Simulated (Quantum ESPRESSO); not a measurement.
## AlRu: vibrational entropy S against temperature, fitted and tested on a withheld row

System: AlRu, 1 Al and 1 Ru in the cell, space group Pm-3m. Cell as run: a = 3.003, b = 3.003, c = 3.003 Å, angles 90.0, 90.0, 90.0°, 2 atoms. From the study “AlRu (Pm-3m): from the cell to the phonon bands”.

Method: DFT PBE, scalar-relativistic, plane waves, GBRV ultrasoft pseudopotentials (Quantum ESPRESSO 7.5). Settings shared by all rows: cutoff 40 Ry, 12×12×12 k-mesh, Marzari-Vanderbilt occupations, smearing width 0.02 Ry, 3×3×3 q-mesh, acoustic sum rule “crystal”, DOS mesh 15×15×15. These are harmonic frequencies at zero temperature: anharmonic shifts and linewidths and thermal expansion are left out. The runs are without spin polarisation, although the cell has an odd electron count or an open d or f shell, so a magnetic state was not tested.

Harmonic thermodynamic functions per atom, summed over the density of states scaled to three modes an atom; melting is ignored.

The table, with one value held back:

| temperature (K) | vibrational entropy S (J/mol-atom/K) |
| --- | --- |
| 0 | 0.00 |
| 50 | 1.34 |
| 100 | 6.43 |
| 200 | 17.42 |
| 300 | ? |
| 400 | 32.55 |
| 500 | 37.83 |
| 600 | 42.22 |
| 700 | 45.97 |
| 800 | 49.24 |
| 900 | 52.14 |
| 1000 | 54.74 |

Choose a law, fit it, and give the withheld vibrational entropy S (temperature = 300 K).

**Law.** At high temperature the harmonic entropy is S = 3R [ln(T/θ₀) + 1] + b/T², with kθ₀ the geometric mean of ħω, so S − 3R ln T is a straight line in 1/T² (3R = 24.943 J/(mol K), T in K). Only rows from 300 K up are used. In symbols, S − 3R ln T = c0 + c1 (10⁴/T²), with vibrational entropy S in J/mol-atom/K.

**Fit.** Least squares on 7 rows: the means are 0.026951 for 10⁴/T² and -117.35 for S − 3R ln T; the sums about the means are Sxx = 0.00210642 and Sxy = 0.026803. So c1 = Sxy/Sxx = 12.7244 and c0 = -117.35 − c1 × 0.026951 = -117.693.

| temperature (K) | 10⁴/T² | S − 3R ln T | computed | fit | computed − fit |
| --- | --- | --- | --- | --- | --- |
| 400 | 0.0625 | -116.8975 | 32.55 | 32.550 | 0.000 |
| 500 | 0.04 | -117.1835 | 37.83 | 37.829 | 0.001 |
| 600 | 0.027778 | -117.3412 | 42.22 | 42.222 | -0.002 |
| 700 | 0.020408 | -117.4362 | 45.97 | 45.973 | -0.003 |
| 800 | 0.015625 | -117.4969 | 49.24 | 49.243 | -0.003 |
| 900 | 0.012346 | -117.5349 | 52.14 | 52.139 | 0.001 |
| 1000 | 0.01 | -117.5629 | 54.74 | 54.737 | 0.003 |

The intercept is 3R (1 − ln θ₀), so θ₀ = exp(1 − c0/3R) = 304 K, or 212 cm⁻¹.

**Prediction.** At temperature = 300 K, 10⁴/T² = 0.11111, the fit gives S − 3R ln T = -116.2792, so the law predicts 25.993 J/mol-atom/K. The computed value is 25.96 J/mol-atom/K, 0.033 below the prediction (0.1 % of it). The row lies beyond the fitted rows, so this is an extrapolation.

So the prediction fails: the law follows the fitted rows but not this one.

Wall times in the study that this comes from, which may hold more runs than are used here (PBE, AlRu, 2 atoms, k-mesh 12×12×12, cutoff 40 Ry, q-mesh 3×3×3), on shared hosts:

| program | run | hardware | wall time |
| --- | --- | --- | --- |
| Quantum ESPRESSO's ph.x | phonons by linear response | 4 MPI ranks of Intel Xeon Platinum 8259CL at 2.50GHz (Skylake/Cascade Lake) | 20 min |
| Quantum ESPRESSO's matdyn.x | phonon density of states, Eliashberg function | 1 thread of Intel Xeon Platinum 8259CL at 2.50GHz (Skylake/Cascade Lake) | 24 s |

Each time is that of one step. Some steps read the files of earlier runs, which need not all be listed here.

[Hosts, paths, dates, database ids (printed as entryN), source tags and the programs' standing remarks are cut or masked in the printed files.]
